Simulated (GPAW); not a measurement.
# Calculated records

```json
{"subject": "How the form of the self-energy moves the gap of BaS (Fm-3m)", "lattice_ang": [[0.0, 3.1938, 3.1938], [3.1937, 0.0, 3.1938], [3.1937, 3.1938, 0.0]], "atoms": [["Ba", 0.0, 0.0, 0.0], ["S", 0.5, 0.5, 0.5]], "method": "DFT, PBE, plane waves, PAW (and 3 further levels or steps)", "program": "GPAW 26.7.0", "settings_of_one_run": "cutoff 450 eV, GPAW PAW setups 1.2.1 data release, 4×4×4 k-mesh, nbands 428", "cost": "6 runs, 16 min in all on 4 MPI ranks of Arm Neoverse V2, shared host (the runs of this entry)", "notes": "The cell and positions come from the Crystallography Open Database and are kept as given unless a step says otherwise. Limits: no spin-orbit coupling. Bands and cutoff are finite, so the gap is not at the basis limit. The miss can reach some tenths of an eV and take either sign; the mesh is an error of its own.", "results": {"g0w0_godby_needs_plasmon_pole": "3.399 eV", "one_shot_hse06": "3.077 eV", "g0w0_extrapolated_in_the_cutoff": "3.587 eV", "one_shot_pbe0": "3.791 eV", "g0w0_full_frequency_hilbert_transform": "3.411 eV", "known_limits": "not at the basis limit; no spin-orbit coupling"}}
```

[Paths, hosts, dates, memory and timing lines, banners, echoed tables and standing remarks are left out of the program output.]

[Logs are printed without paths, hosts, clocks, repeated set-up lines and the standing remarks that a program may print on its own settings, such as how far it seeks lower states.]

[Runs of the session that timed out or met a known fault of the program may be left out.]

[Hosts, paths, dates, database ids (printed as entryN), source tags and the programs' standing remarks are cut or masked in the printed files.]
